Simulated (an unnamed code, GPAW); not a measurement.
**How little is enough? Convergence of the optics of CdF2 (model structure)**

Numerical settings are varied one series at a time, to find where the response of CdF2 (model structure) stops changing. The cell is first relaxed with the unnamed code.

Program: GPAW 26.7.0. Level of theory: DFT, PBE, plane-wave PAW (GPAW data sets), scalar-relativistic, RPA, optical limit. Results are calculated unless marked as measured.

Report form: the programs' logs are mostly left out.

### 1. The structure

The cell holds 3 atoms: 1 Cd and 2 F. Its edges and angles: a = 3.128 Å, b = 3.128 Å, c = 28.211 Å, α = 90.0°, β = 90.0°, γ = 90.0°. All Cl replaced by F in a single layer of CdCl2. Vacuum lies along c. The height across the vacuum is the one that the program set for its solve, not the one typed.

### 2. Relaxation

The structure was built or cut out here, so it is relaxed before any spectrum is computed.

Input file input.yaml:

```yaml
crystal:
  lattice:
    - [3.12810118, 0.0, 0.0]
    - [0.0, 3.12810118, 0.0]
    - [0.0, 0.0, 18.87485745]
  atoms:
    - { symbol: Cd, position: [0.0, 0.0, 0.5] }
    - { symbol: F, position: [0.5, 0.0, 0.44157016] }
    - { symbol: F, position: [0.0, 0.5, 0.55842984] }
  periodic: [true, true, false]
kpoints:
  mp_grid: { grid: [7, 7, 1] }
scf:
  occupations: { method: fermi_dirac, width: 0.05 }
hamiltonian:
  xc: pbe
output:
  forces: true
  stress: true
relax:
  f_tol: 0.02
  max_steps: 50
  cell: {}
```

Started as:

```
$ dft run input.yaml --threads 1 --pin off --max-ram 5120MiB --backend cpu --events-out ev --progress --plain --runs-dir out
```

Elapsed: 92 s, on 1 thread of Intel Xeon at 2.70GHz, shared host; peak memory 0.51 GiB.

The relaxation ends with a largest force component of 0.0014 eV/Å.

### 3. Ground state

First the ground state: is it a metal or has it a gap?

The cell differs from the one that the last finished run ended in (c 28.211 → 18.875 Å).

Input file gs.py:

```python
from ase import Atoms
from ase.dft.bandgap import bandgap
from gpaw import GPAW, PW, FermiDirac

atoms = Atoms(['Cd', 'F', 'F'],
              cell=[[3.861886991300, 0.000000000000, 0.000000000000],
                    [0.000000000000, 3.861886991300, 0.000000000000],
                    [0.000000000000, 0.000000000000, 18.874857450000]],
              scaled_positions=[[1.000000000000, 1.000000000000, 0.500000000000],
                                [0.500000000000, 0.000000000000, 0.450388028900],
                                [0.000000000000, 0.500000000000, 0.549611971100]],
              pbc=[True, True, False])
atoms.calc = GPAW(mode=PW(500), xc='PBE', kpts={'size': (6, 6, 1), 'gamma': True},
                  occupations=FermiDirac(0.05), maxiter=150, txt='gs.txt')
print('energy (eV)', atoms.get_potential_energy())
print('Fermi level (eV)', atoms.calc.get_fermi_level())
print('valence electrons', atoms.calc.get_number_of_electrons())
print('gap (eV)', bandgap(atoms.calc, output=None)[0])
print('direct gap (eV)', bandgap(atoms.calc, direct=True, output=None)[0])
atoms.calc.write('gs.gpw')
```

Started as:

```
$ OMP_NUM_THREADS=1 python gs.py
```

There is a gap, 3.78 eV on this mesh (points off the mesh can give less), so no carriers' term is needed.

### 4. Bands for the response

The response needs many more empty bands than the density does.

Input file nscf.py:

```python
from ase.dft.bandgap import bandgap
from gpaw import GPAW, FermiDirac

calc = GPAW('gs.gpw').fixed_density(kpts={'size': (15, 15, 1), 'gamma': True}, nbands=73, convergence={'bands': 67},
                                    occupations=FermiDirac(0.001), txt='nscf.txt')
print('gap (eV)', bandgap(calc, output=None)[0])
print('direct gap (eV)', bandgap(calc, direct=True, output=None)[0])
print('top band over the Fermi level (eV)', min(calc.get_eigenvalues(kpt=k)[66] for k in range(len(calc.get_ibz_k_points()))) - calc.get_fermi_level())
calc.write('full.gpw', mode='all')
```

Started as:

```
$ OMP_NUM_THREADS=1 python nscf.py
```

### 5. Dielectric function, RPA

Transitions between filled and empty bands, summed over the zone, give the optical response, so mesh, band count and broadening shape it.

The induced potential is part of this response.

Input file df.py:

```python
from gpaw.response.df import DielectricFunction

df = DielectricFunction('full.gpw', frequencies={'type': 'nonlinear', 'domega0': 0.03, 'omega2': 8},
                        ecut=60,
                        eta=0.15,
                        nbands=67,
                        truncation='2D',
                        txt='df.txt')
for direction in ['x']:
    df.get_polarizability(xc='RPA', direction=direction, filename=f'df_{direction}.csv')
```

Started as:

```
$ OMP_NUM_THREADS=1 python df.py
```

The absorbance of the free sheet, E ∥ x has structure finer than the step of the table below, so its rows give means over 0.5 eV, whole bins alone (the curve runs from 0 to 15.0 eV). Peaks (eV: height): 6.82: 1.74, 13.86: 3.30.

Values under the direct gap are tails of Lorentzian lines. Table of absorbance of the free sheet, E ∥ x by photon energy; means over each step:

photon energy (eV), absorbance of the free sheet, E ∥ x (%) and a bar:
```
      0.5       0.00 
      1.0       0.00 
      1.5       0.00 
      2.0       0.01 
      2.5       0.02 
      3.0       0.03 
      3.5       0.10 #
      4.0       0.62 ######
      4.5       1.14 ###########
      5.0       1.16 ###########
      5.5       1.26 ############
      6.0       1.34 #############
      6.5       1.53 ###############
      7.0       1.60 ################
      7.5       1.40 ##############
      8.0       1.19 ############
      8.5       1.43 ##############
      9.0       1.57 ################
      9.5       2.04 ####################
     10.0       2.44 ########################
     10.5       2.50 #########################
     11.0       2.49 #########################
     11.5       2.25 ######################
     12.0       2.35 #######################
     12.5       2.42 ########################
     13.0       2.43 ########################
     13.5       3.01 ##############################
     14.0       3.03 ##############################
     14.5       2.41 ########################
```

### 6. K-mesh of the sum at mesh points

A plain sum over mesh points converges slowly, because sharp features of the joint density of states are sampled at few places.

df.py is that of step 5.

Each run of this series follows a band step on its own mesh, and only the first axis is run.

```tsv
k-mesh of the sum at mesh points	static polarisability along x (Å)	against the last (%)	curve against the last (%)
6×6×1	0.3775	+0.06	12.6
8×8×1	0.3773	-0.01	5.7
10×10×1	0.3774	+0.02	3.5
15×15×1	0.3773	+0.00	0.0
```

The curve's departure is the area between Im ε of a run and of the last, over the area under the last, as far as both reach.

The absorbance of the free sheet has structure finer than the step of the table below, so its rows give means over 0.5 eV, whole bins alone (the curve runs from 0 to 15.0 eV). Peaks (eV: height): 6×6×1 6.12: 1.73, 6.76: 1.87, 7.44: 1.83, 8.39: 1.80, 10.95: 3.00, 12.67: 3.22, 13.95: 3.29; 10×10×1 6.71: 1.72, 11.10: 2.60, 13.86: 3.21; 15×15×1 6.82: 1.74, 13.86: 3.30.

The runs together. Absorbance of the free sheet against photon energy; means over each step:

```tsv
photon energy (eV)	6×6×1 (%)	10×10×1 (%)	15×15×1 (%)
0.5	4.0e-4	4.0e-4	4.0e-4
1.0	0.00159	0.00159	0.00159
1.5	0.00391	0.00390	0.00390
2.0	0.00808	0.00806	0.00806
2.5	0.0160	0.0160	0.0159
3.0	0.0339	0.0336	0.0336
3.5	0.0994	0.0964	0.0964
4.0	0.584	0.621	0.624
4.5	1.27	1.13	1.14
5.0	1.04	1.15	1.16
5.5	1.25	1.30	1.26
6.0	1.48	1.34	1.34
6.5	1.45	1.54	1.53
7.0	1.46	1.60	1.60
7.5	1.58	1.40	1.40
8.0	1.09	1.18	1.19
8.5	1.46	1.43	1.43
9.0	1.60	1.56	1.57
9.5	2.04	2.04	2.04
10.0	2.24	2.42	2.44
10.5	2.73	2.51	2.50
11.0	2.71	2.53	2.49
11.5	1.82	2.19	2.25
12.0	2.21	2.41	2.35
12.5	2.83	2.40	2.42
13.0	2.74	2.39	2.43
13.5	2.36	3.08	3.01
14.0	3.13	3.00	3.03
14.5	2.37	2.39	2.41
```

Even the cheapest run, 6×6×1, lies within 1 % of the last. The whole curve is within 5 % from 10×10×1 on.

### 7. Number of bands

Each empty band adds transitions at higher energy and a little to the static response.

Changes to df.py since step 6:

```diff
@@ -5,3 +5,3 @@
                         eta=0.15,
-                        nbands=67,
+                        nbands=17,
                         truncation='2D',
```

The other runs of the series differ from it in this setting alone.

```tsv
number of bands	static polarisability along x (Å)	against the last (%)
17 bands	0.2545	-32.56
21 bands	0.2871	-23.90
29 bands	0.3324	-11.90
45 bands	0.358	-5.11
67 bands	0.3773	+0.00
```

The runs together. Table of absorbance of the free sheet by photon energy; read off at these points:

```tsv
photon energy (eV)	17 bands (%)	29 bands (%)	67 bands (%)
0.2	5.4e-5	5.7e-5	5.8e-5
0.3	1.2e-4	1.3e-4	1.3e-4
0.4	2.1e-4	2.3e-4	2.3e-4
0.5	3.4e-4	3.6e-4	3.7e-4
0.6	4.9e-4	5.2e-4	5.3e-4
0.7	6.7e-4	7.2e-4	7.3e-4
0.8	8.9e-4	9.5e-4	9.6e-4
0.9	0.00114	0.00122	0.00123
1.0	0.00143	0.00152	0.00154
1.1	0.00176	0.00187	0.00189
1.2	0.00214	0.00227	0.00229
1.3	0.00256	0.00271	0.00275
1.4	0.00304	0.00322	0.00325
1.5	0.00357	0.00378	0.00382
1.6	0.00417	0.00441	0.00446
1.7	0.00485	0.00512	0.00518
1.8	0.00561	0.00592	0.00599
1.9	0.00648	0.00682	0.00690
2.0	0.00745	0.00783	0.00792
2.1	0.00855	0.00898	0.00908
2.2	0.00981	0.0103	0.0104
2.3	0.0112	0.0118	0.0119
2.4	0.0129	0.0135	0.0136
2.5	0.0148	0.0154	0.0156
2.6	0.0170	0.0177	0.0179
2.7	0.0196	0.0204	0.0206
2.8	0.0228	0.0236	0.0238
2.9	0.0265	0.0274	0.0277
3.0	0.0311	0.0321	0.0324
3.1	0.0368	0.0379	0.0382
3.2	0.0440	0.0452	0.0456
3.3	0.0533	0.0547	0.0551
3.4	0.0660	0.0676	0.0681
3.5	0.0837	0.0855	0.0861
3.6	0.110	0.112	0.113
3.7	0.153	0.155	0.156
3.8	0.227	0.230	0.232
3.9	0.366	0.371	0.373
4.0	0.591	0.597	0.601
4.1	0.859	0.867	0.872
4.2	1.03	1.04	1.05
4.3	1.09	1.10	1.10
4.4	1.14	1.15	1.16
4.5	1.14	1.15	1.15
4.6	1.11	1.12	1.12
4.7	1.13	1.14	1.15
4.8	1.11	1.12	1.12
4.9	1.09	1.10	1.10
5.0	1.14	1.16	1.16
5.1	1.18	1.20	1.21
5.2	1.17	1.20	1.21
5.3	1.20	1.23	1.24
```

The last two runs still differ by 5.1 %, so the number of bands isn't converged to 1 % within this series.

### 8. Local-field cutoff

This series holds local fields. The dielectric matrix grows with this cutoff, and its cost grows faster.

Changes to df.py since step 7:

```diff
@@ -3,5 +3,5 @@
 df = DielectricFunction('full.gpw', frequencies={'type': 'nonlinear', 'domega0': 0.03, 'omega2': 8},
-                        ecut=60,
+                        ecut=10,
                         eta=0.15,
-                        nbands=17,
+                        nbands=67,
                         truncation='2D',
```

The other runs of the series differ from it in this setting alone.

```tsv
local-field cutoff	static polarisability along x (Å)	against the last (%)	main peak (eV)	curve against the last (%)
10 eV	0.3936	+6.10	13.86	10.7
20 eV	0.3819	+2.94	13.88	4.4
40 eV	0.3778	+1.82	13.88	2.7
60 eV	0.3773	+1.71	13.89	2.1
100 eV	0.3742	+0.88	13.89	1.0
150 eV	0.371	+0.00	13.90	0.0
```

The absorbance of the free sheet has structure finer than the step of the table below, so its rows give means over 0.5 eV, whole bins alone (the curve runs from 0 to 15.0 eV). Peaks (eV: height): 10 eV 6.76: 1.64, 9.89: 2.93, 13.86: 3.68; 60 eV 6.82: 1.74, 13.86: 3.30; 150 eV 6.82: 1.73, 13.86: 3.27.

The runs together. Table of absorbance of the free sheet by photon energy; means over each step:

```tsv
photon energy (eV)	10 eV (%)	60 eV (%)	150 eV (%)
0.5	4.1e-4	4.0e-4	3.8e-4
1.0	0.00163	0.00159	0.00152
1.5	0.00401	0.00390	0.00372
2.0	0.00829	0.00806	0.00766
2.5	0.0164	0.0159	0.0151
3.0	0.0346	0.0336	0.0315
3.5	0.0997	0.0964	0.0886
4.0	0.649	0.624	0.562
4.5	1.16	1.14	1.06
5.0	1.19	1.16	1.12
5.5	1.28	1.26	1.22
6.0	1.35	1.34	1.31
6.5	1.51	1.53	1.50
7.0	1.49	1.60	1.62
7.5	1.27	1.40	1.43
8.0	1.15	1.19	1.22
8.5	1.59	1.43	1.42
9.0	1.94	1.57	1.54
9.5	2.54	2.04	2.02
10.0	2.85	2.44	2.44
10.5	2.78	2.50	2.50
11.0	2.62	2.49	2.51
11.5	2.32	2.25	2.29
12.0	2.49	2.35	2.38
12.5	2.67	2.42	2.42
13.0	2.78	2.43	2.40
13.5	3.44	3.01	2.96
14.0	3.37	3.03	3.03
14.5	2.72	2.41	2.41
```

From 100 eV on, the result stays within 1 % of the last run. The whole curve is within 5 % from 20 eV on.

### 9. Results

```
k-mesh of the sum at mesh points : 6×6×1 (0.3775 Å)
number of bands                  : not converged (0.3773 Å)
local-field cutoff               : 100 eV (0.3742 Å)
```

Settings that hold the static response within 1 %: local-field cutoff: 100 eV; k-mesh of the sum at mesh points: 6×6×1. Not converged here: number of bands. The static response is most sensitive to the number of bands, where the cheapest run is off by 32.6 %. For the whole curve within 5 %: k-mesh of the sum at mesh points: 10×10×1; local-field cutoff: 20 eV. Converging each setting alone doesn't prove that they hold together. Convergence concerns the numerics only. Excitons and phonon-assisted transitions are missing; PBE gaps are as a rule too small, which pulls the onset down and the polarisability up. The sum runs over mesh points, so small or evenly spaced maxima can still be ripples of the mesh. GPAW gives the polarisability directly, with the Coulomb interaction cut off across the sheet. In this version of GPAW the matrix elements of the optical limit are incomplete, which can lower ε − 1 by up to a tenth where first-row anions or d states rule, and shift it by more in d metals.

[Machine, clock and banner lines and Python warnings are left out of the logs.]

[Logs are printed without paths, hosts, clocks, repeated set-up lines and the standing remarks that a program may print on its own settings, such as how far it seeks lower states.]

[Hosts, paths, dates, database ids (printed as entryN), source tags and the programs' standing remarks are cut or masked in the printed files.]
